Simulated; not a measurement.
# The complex V_C-H in SiC (F-43m) at charge +1, part 2 of 2

Wanted: the geometry of V_C-H at charge +1 in SiC (F-43m), and the states that it brings. We take a cell of 54 host atoms with 1 C taken out and 1 H put in.

Plane-wave PAW DFT, r2SCAN; relaxation and single points of a defect supercell at fixed charge in a uniform background.

So far. Step 2 (Geometry, r2SCAN): Neighbours of the added atoms: H54: Si28 1.66, Si32 1.77, Si44 2.41 Å.

## Step 3: Single point

Level of this step: plane-wave PAW DFT, r2SCAN; single point of a charged defect supercell on the structure relaxed with r2SCAN; PAW set soft_1.

This run also reports how far each state near the gap is spread, and the spin density at the nuclei.

qp1_M2.point/input.yaml reads:

```yaml
crystal:
  checkpoint: "../qp1_M2.relax.run"
  host: checkpoint
total_charge: 1
basis:
  ecutwfc: 500
  xc_grid: 2
hamiltonian:
  xc: r2scan
  pseudopotentials: { kind: paw, paw: { folder: soft_1 } }
kpoints:
  mp_grid: { grid: [2, 2, 2], shift: [0.5, 0.5, 0.5] }
magnetization:
  spin_polarized: true
  initial_magnetization: 2
  spin_locking: { lock_magnetization: hard }
scf:
  occupations: { method: fixed }
  max_iter: 100
output:
  forces: true
  eigenvalues: true
  charged_corrections:
    epsilon: 7.06
    static_epsilon: 10.43
    defect_position: [0.416667, 0.416667, 0.416667]
  eigenstates: { localisation: true }
  populations: true
  efg: {}
  band_densities: [{ bands: [v1, v1] }, { bands: [c1, c1] }]
  write_density: true
  write_potential: true
  volumetric_format: npy
checkpoint:
  read: "../qp1_M2.relax.run"
  write: "../qp1_M2.point.run"
  compress: false
  write_wavefunctions: false
  write_every: 100000
```

Run with:

```
> dft run input.yaml --threads 4 --pin off --max-ram 7536MiB --backend cpu --events-out ev --progress --plain --runs-dir out
```

Numbers of over 12 decimals in the logs are rounded to 6 here.

Log:

```text
[...]
crystal.checkpoint: the structure is that of <dir>, a `relax` run, at its step 18: its result, under r2scan at a charge of 1 e; 54 atoms read, 0 with a starting moment; crystal.structure_sha256 for this input is
[...]
Crystal: 54 atoms, lattice volume = 558.142 Å³
Basis set: ecut = 500 eV, 14163 PW (Γ), exchange–correlation on 144×144×144 points (8 copies of the dense FFT grid, shifted against one another)
Bands: 161, of which v1, the nominal top of the filled ones, is band 106 counted from 1 (105 counted from 0)
Symmetry: 1 space group operations
[...]
k-points: 4 of 8 (time reversal used)
[...]
Stability of the state it starts from, as read at its close in the collinear treatment: not read, because the mixer in use, unlike msr1, does not test its closes by its own steps (another_mixer); its run was given moments
Starting moments: Σ|m| = 2 μB on 54 of 54 sites; this step starts from the density that it was given
[...]
SCF iter   1: F=—  HF=-23835.537918 eV  |F-HF|=—  |Δ(HF+E_count)|=         —  Δρ=3.98e-7 (↑3.98e-7 ↓3.87e-7)  dr2=3.13e-9  dr2_τ=1.44e-11  dr2_m=4.43e-12  M=2.000 μB ∫|m|=2.115 μB  β_m=1.20  ethr=4.67e-12  ⟨swp⟩=3.5  Hψ=3026  notcnv=0
[...]
SCF iter   2: F=-23835.537918 eV  HF=-23835.537918 eV  |F-HF|=9.53e-10  |Δ(HF+E_count)|=  7.06e-10  Δρ=2.96e-7 (↑2.95e-7 ↓2.96e-7)  dr2=1.65e-9  dr2_τ=8.14e-12  dr2_m=4.18e-13  M=2.000 μB ∫|m|=2.115 μB  ethr=1.48e-12  ⟨swp⟩=6.5  Hψ=5384  notcnv=0
SCF 1 converged in 2 iterations: F = -23835.537918 eV  dr2 = 1.65e-9
[...]
this state was not tested for a lower state beside it, because the mixer in use, unlike msr1, does not test its closes by its own steps (another_mixer; see scf.mixing.algorithm and scf.lower_state_search)
SCF converged after 2 iterations
Magnetization: 2.0000 μB (107.0000 up, 105.0000 down)
Absolute magnetization: 2.1184 μB (∫|ρ↑−ρ↓|, with the PAW one-centre terms)
[...]
Per-site moments (μB) at R_I (Å): [(0.000340112, 0.777476), (0.000493403, 0.775653), (0.00744915, 0.775653), [... 51 left out ...]
Free energy (F): -23835.537918 eV
[...]
Internal energy: -23835.537918 eV  (E = F + TS)
E sigma→0 (E₀):  -23835.537918 eV
Fermi energy:    11.013308 (↑ 11.089484, ↓ 9.023559) eV
[...]
--- Forces (eV/Å), atoms counted from 1 ---
  atom   1  Si     0.00021216    -0.00007821    -0.00134732
  atom   2  C      0.00144154     0.00063573    -0.00104268
  [... 7 atoms left out ...]
  atom  10  C     -0.00010749     0.00059868     0.00373252
  [... 5 atoms left out ...]
  atom  16  C      0.00029202    -0.00236390     0.00037210
  [... 7 atoms left out ...]
  atom  24  C      0.00402087     0.00587756    -0.00424723
  [... 2 atoms left out ...]
  atom  27  Si     0.00205709     0.00727524     0.00017594
  atom  28  Si    -0.01654015    -0.01598900     0.01167188
  [... 2 atoms left out ...]
  atom  31  C      0.00325846     0.00350789    -0.00622689
  atom  32  Si     0.00184662     0.00712623    -0.00527243
  [... 11 atoms left out ...]
  atom  44  Si     0.00296554    -0.00038438    -0.00342634
  atom  45  C     -0.00245332    -0.00171291    -0.00267810
  [... 8 atoms left out ...]
  atom  54  H     -0.00078328     0.00519765    -0.01042830
  max |Σ_I F_I| component: 3.21e-3 eV/Å
--- PAW observables at the nuclei: V_zz in 10²¹ V/m², potentials from the cell's mean, atoms counted from 1 ---
  [... 18 lines on atoms farther from the defect left out ...]
  atom  10  C  V_zz =    +0.706025   η = 0.5989   by run symmetry: allowed
            electrostatic potential = -418.194930 V   contact ρ = 865.641321 e/Å³   contact ρ_s (e/Å³): all electrons +0.163326, valence +0.172947
  [... 10 lines on atoms farther from the defect left out ...]
  atom  16  C  V_zz =    +0.587621   η = 0.5653   by run symmetry: allowed
[...]
atom  24  C  V_zz =    +0.710685   η = 0.5078   by run symmetry: allowed
[...]
atom  27  Si V_zz =    +4.903547   η = 0.2191   by run symmetry: allowed
[...]
atom  28  Si V_zz =    +4.530073   η = 0.2316   by run symmetry: allowed
[...]
atom  31  C  V_zz =    +0.744330   η = 0.4817   by run symmetry: allowed
[...]
atom  32  Si V_zz =    +5.446416   η = 0.2006   by run symmetry: allowed
[...]
atom  44  Si V_zz =    +5.852408   η = 0.2140   by run symmetry: allowed
[...]
atom  45  C  V_zz =    +0.728058   η = 0.5855   by run symmetry: allowed
[...]
atom  54  H  V_zz =    +0.906172   η = 0.1670   by run symmetry: allowed
[...]
--- Charged-cell corrections in eV (Makov–Payne, q = +1.000 e, ε = 7.060 of the electrons, 10.430 with the ions) ---
[...]
E_corr1          = +0.357746  (monopole, q²α_M/2εL)
  F Makov-Payne    = n/a  (the rows are of the electrons' constant alone; dft place-levels tells what screens the charge)
[...]
--- Band table (eV; the first three rows and the last of 8) ---
[...]
[... further k-points left out ...]
--- Löwdin populations: 54 sites ---
  site symbol       q [e]    m [muB]
     0     Si      2.9342     0.0005
     1      C      4.9650     0.0015
  [... 7 atoms left out ...]
     9      C      4.9401     0.0170
  [... 5 atoms left out ...]
    15      C      4.9450     0.0149
  [... 7 atoms left out ...]
    23      C      4.9425     0.0191
  [... 2 atoms left out ...]
    26     Si      3.1688     0.4900
    27     Si      3.0805     0.2204
  [... 2 atoms left out ...]
    30      C      4.9409     0.0220
    31     Si      3.0901     0.2616
  [... 11 atoms left out ...]
    43     Si      3.1380     0.4373
    44      C      4.9415     0.0202
  [... 8 atoms left out ...]
    53      H      1.0950     0.0098
  spilling = 0.010294 (of n_electrons = 212.000000)
--- Band densities, each state counted as filled ---
  window                                       electrons  max residual (eV)  cut levels
  bands: [v1, v1]                    1.000000 + 1.000000             1.5e-5           0
  bands: [c1, c1]                    1.000000 + 1.000000             1.2e-5           0
```

The job ended after 55 s (4 threads of Arm Neoverse V1, shared host; peak memory 2.7 GiB; 3.6 min of CPU time).

From eigenstates.tsv, first k-point; energies on the run's zero. The participation number counts the atoms that a state is spread over, of 54; bands count from 0.

```
spin  band  energy (eV)  occupation  participation  largest share on  share
down    99        8.372        1.00           37.7               C24   0.04
down   100        8.432        1.00           34.0               C53   0.05
down   101        8.511        1.00           37.6               C41   0.05
down   102        8.535        1.00           37.7               C18   0.04
down   103        9.013        1.00           32.9                C6   0.05
down   104        9.024        1.00           33.6               C14   0.05
down   105       11.384        0.00           13.0              Si27   0.19
down   106       11.998        0.00           27.6              Si32   0.09
down   107       12.103        0.00           38.3              Si44   0.09
down   108       12.297        0.00           36.4              Si44   0.07
down   109       12.397        0.00           40.2              Si44   0.06
  up   101        8.481        1.00           37.2               C41   0.05
  up   102        8.502        1.00           36.7               C18   0.05
  up   103        8.983        1.00           32.1               C14   0.05
  up   104        8.988        1.00           32.0                C6   0.05
  up   105       10.235        1.00           10.7              Si27   0.21
  up   106       11.089        1.00           13.6              Si44   0.15
  up   107       11.572        0.00           15.3               H54   0.14
  up   108       12.087        0.00           49.4              Si19   0.03
  up   109       12.172        0.00           49.8              Si27   0.04
  up   110       12.231        0.00           50.0               H54   0.03
  up   111       12.842        0.00           49.9              Si44   0.04
```

Under r2SCAN at the first k-point of a 2×2×2 shifted mesh, the highest filled state is spin up, spread over 14 of 54 atoms, and the lowest empty one, 0.29 eV above it, is spin down, spread over 13 of 54 atoms.

Löwdin populations of the atoms near the centre, and their excess over far atoms of the same element, which can also hold differences between inequivalent host sites (the log counts sites from 0):

```
atom  distance from the centre (Å)  electrons  excess
 H54                          0.60      1.095       -
Si32                          1.99      3.090   0.158
Si28                          2.00      3.081   0.148
Si44                          2.01      3.138   0.206
Si27                          2.02      3.169   0.236
 C45                          3.06      4.941  -0.022
 C16                          3.07      4.945  -0.019
 C24                          3.07      4.943  -0.021
```

The largest moments in the atoms' spheres: Si27 0.09, Si44 0.08, H54 0.06, Si32 0.05, Si28 0.04, C43 0.04 μB.

Contact couplings A = (2/3) μ0 ge μB gN μN ρs / (2S h), for each element's most abundant magnetic isotope:

```csv
atom,isotope,distance from the centre (Å),contact spin density (e/Å³),A (MHz)
Si27,29Si,2.02,2.54,-167.0
Si44,29Si,2.01,2.14,-140.8
Si32,29Si,1.99,1.86,-122.5
Si28,29Si,2.00,1.60,-105.4
H54,1H,0.60,0.100,33.2
Si21,29Si,4.74,0.406,-26.7
Si9,29Si,4.75,0.405,-26.7
Si3,29Si,4.74,0.366,-24.1
Si19,29Si,4.75,0.342,-22.5
Si25,29Si,4.75,0.336,-22.1
```

Spin density in the ac plane at fractional y = 0.417, through the centre, with atoms of C and H within 0.45 Å of it.

Ten even steps from '_' (-0.01 e/Å³) to '@' (0.14 e/Å³), each cell a mean:
```
..____________......::::..______....____..::::::....
..______________............______________..........
....____________............________________........
::....__________..........______________________....
::::................::....________________________..
....::::....................________________________
__..::--::..______..::::....________________________
......::..____..............________________________
..............----::........______________________..
....______..::++##**--..__________________________..
......____..::==####==::..________..________________
__....____..::::==++==......____......______..______
__..::..__..::::::::..____......__..................
......::__..::----..____..::--::....::..............
::::......__::++**==::..::++**++::................::
..........__..--####++--==**@@@@++..__..............
....____....__..==****++==++%%@@**::____....__......
..________....__..::====----++**==::____....______..
__________......____....::::::::..____......________
____________..........____....______..........______
________________....--::..________..----....________
__________________..::::::....__....----..__________
______________......::::................::::....____
______________....::::::..__........____::--::::....
```
Columns run along a (9.2 Å), rows up along c (9.2 Å). Atoms in or near the plane, at fractional coordinates: C at (0.08, 0.08), C at (0.08, 0.42), C at (0.08, 0.75), C at (0.42, 0.08), C at (0.42, 0.75), C at (0.75, 0.08), C at (0.75, 0.42), C at (0.75, 0.75), H at (0.37, 0.47).

Electrostatic potential energy in the ac plane at fractional y = 0.417, through the centre, with atoms of C and H within 0.45 Å of it. With pseudopotentials it is smooth inside the atoms' cores, unlike the true potential.

Values in eV, 13 rows by 16 columns, each cell a mean:
```
-12   6  10   7 -10 -17   1   9   9  -3 -18  -5   8  10   4 -16
  0   6  11  12   8   2   4  11  12  10   3   2   9  12  12   6
-20 -26   4  10   9  -5 -29  -6  10  11   5 -25 -16   9  11   9
 -8 -35 -16   1  -7  -3 -27 -30   2  -1   0 -18 -37  -6   2  -2
 -9   4   6   4 -16 -14   3   4   7  -8 -19  -3   3   6  -1 -20
 -4   7  12  11   6  -1   5  11  12   7  -3  -1   9  12  10   0
 -8 -10   9  12  12   5  -3  10  12  12   5 -13  -2  11  12  10
-13 -43 -16   8   7  10   8  11  10   7   4 -29 -39  -2   6   5
 -5  -5  -4   3  -9  -3   9  12   9  -4 -13  -3  -8   1  -2 -17
-10   6  11   9  -2  -8   5  12  12   4 -13  -9   7  11   7  -8
 -1   3  11  12  10   3   0  10  12  12   6  -1   6  12  12   9
-19 -38  -6   9   8  -4 -38 -20   8   9   5 -30 -30   4   9   8
 -3 -21 -14   2 -10  -4 -14 -22   1  -5  -6  -8 -28  -7  -2 -10
```
Columns run along a (9.2 Å; values clipped at the 3rd and 97th percentile), rows up along c (9.2 Å). Atoms in or near the plane, at fractional coordinates: C at (0.08, 0.08), C at (0.08, 0.42), C at (0.08, 0.75), C at (0.42, 0.08), C at (0.42, 0.75), C at (0.75, 0.08), C at (0.75, 0.42), C at (0.75, 0.75), H at (0.37, 0.47).

Valence density in the ac plane at fractional y = 0.417, through the centre, with atoms of C and H within 0.45 Å of it. It is the smooth field of the valence electrons, not physical close to the nuclei.

Ten even steps from '0' (0.1 e/Å³) to '9' (1.7 e/Å³), each cell a mean:
```
12222221112222211122222211
11100011111100011111100111
32100001232100001332000012
56310001355210001454200002
79841001379731001588520012
69984211379973112489952112
58996311359995311379984212
34665321135665321245664311
12222221112222211122222211
11100011221000011111100111
32100001232000001332000012
55310000243100001454200002
69841000134200001588520002
69984100011100001489952112
48996311000000011379974212
24665321100000111246664211
12222221110000011122222211
11100011111000011111100111
32100001232100001232100012
55310001355210001354200002
69841001379631001488520002
69984111379973101489952112
48997321259996311379984212
24665421135665321246764311
```
Columns run along a (9.2 Å), rows up along c (9.2 Å). Atoms in or near the plane, at fractional coordinates: C at (0.08, 0.08), C at (0.08, 0.42), C at (0.08, 0.75), C at (0.42, 0.08), C at (0.42, 0.75), C at (0.75, 0.08), C at (0.75, 0.42), C at (0.75, 0.75), H at (0.37, 0.47).

From the caveats of place-levels on the r2SCAN run of this state at a 2×2×2 shifted mesh, each cut to its opening words:

- charge +1 (2 μB): its alignment with the host at atomic sites is doubtful: the mean over the far sites moves by -0.1163 eV from their farther parts to their nearer, more than [...]
- charge +1 (2 μB): flagged: stability check not made

## Step 4: Results

```json
{"charge": "+1", "total moment": "2.00 μB, locked in the input", "energy over the lowest state of this charge, uncorrected": "0.73 eV", "energy gained in the first finished relaxation of this state as set up": "2.06 eV, from the start as set up", "largest displacement from the places given at the start": "0.49 Å", "atoms nearest to the centre": "H 0.60, Si 1.99, Si 2.00, Si 2.01, Si 2.02, C 3.06, C 3.07, C 3.07, C 3.07, C 3.07, C 3.08, C 3.08, C 3.09, C 3.10 Å", "correction by place-levels, image charge and alignment (r2SCAN)": "0.06 eV", "highest filled state at the first k-point": "spin up, spread over 14 of 54 atoms", "lowest empty state at the first k-point": "0.29 eV above it, spin down, spread over 13 of 54 atoms", "largest contact hyperfine coupling": "-167 MHz (29Si, Si27)"}
```

**Reading.** At charge +1 the cell relaxes by 2.06 eV from its start (a figure that depends in part on that start) in its first finished relaxation; after the last one (r2SCAN) atoms stand up to 0.49 Å from the places given at the start; at the first k-point the highest filled state is spread over 14 of 54 atoms and the lowest empty one lies 0.29 eV above it. place-levels (r2SCAN) holds charge +1 at 0 μB (lowest) and 2 μB (0.74 eV over the lowest), and puts (+2/+1) at 0.47 eV and (+1/0) at 1.68 eV above the valence top, with a gap of 1.71 eV. Another run of this charge, with another spin or start, lies 0.73 eV lower under r2SCAN at a 2×2×2 shifted mesh, so this is not the ground state. The energy fell by 2.061 eV from the randomly displaced start; against the sites as typed, H54 ends farthest off, by 0.49 Å, once the mean shift is taken out. Keep in mind: r2SCAN makes the gap too small and tends to spread out bound carriers.

[Logs are printed without paths, hosts, clocks, repeated set-up lines and the standing remarks that a program may print on its own settings, such as how far it seeks lower states.]

[Hosts, paths, dates, database ids (printed as entryN), source tags and the programs' standing remarks are cut or masked in the printed files.]

[A defect's name tells the site on which it was built; relaxed atoms can leave that site.]

[For some hosts the program warned that the k-mesh of the response run may be too coarse for force constants and the static dielectric constant; such warnings are not shown here.]
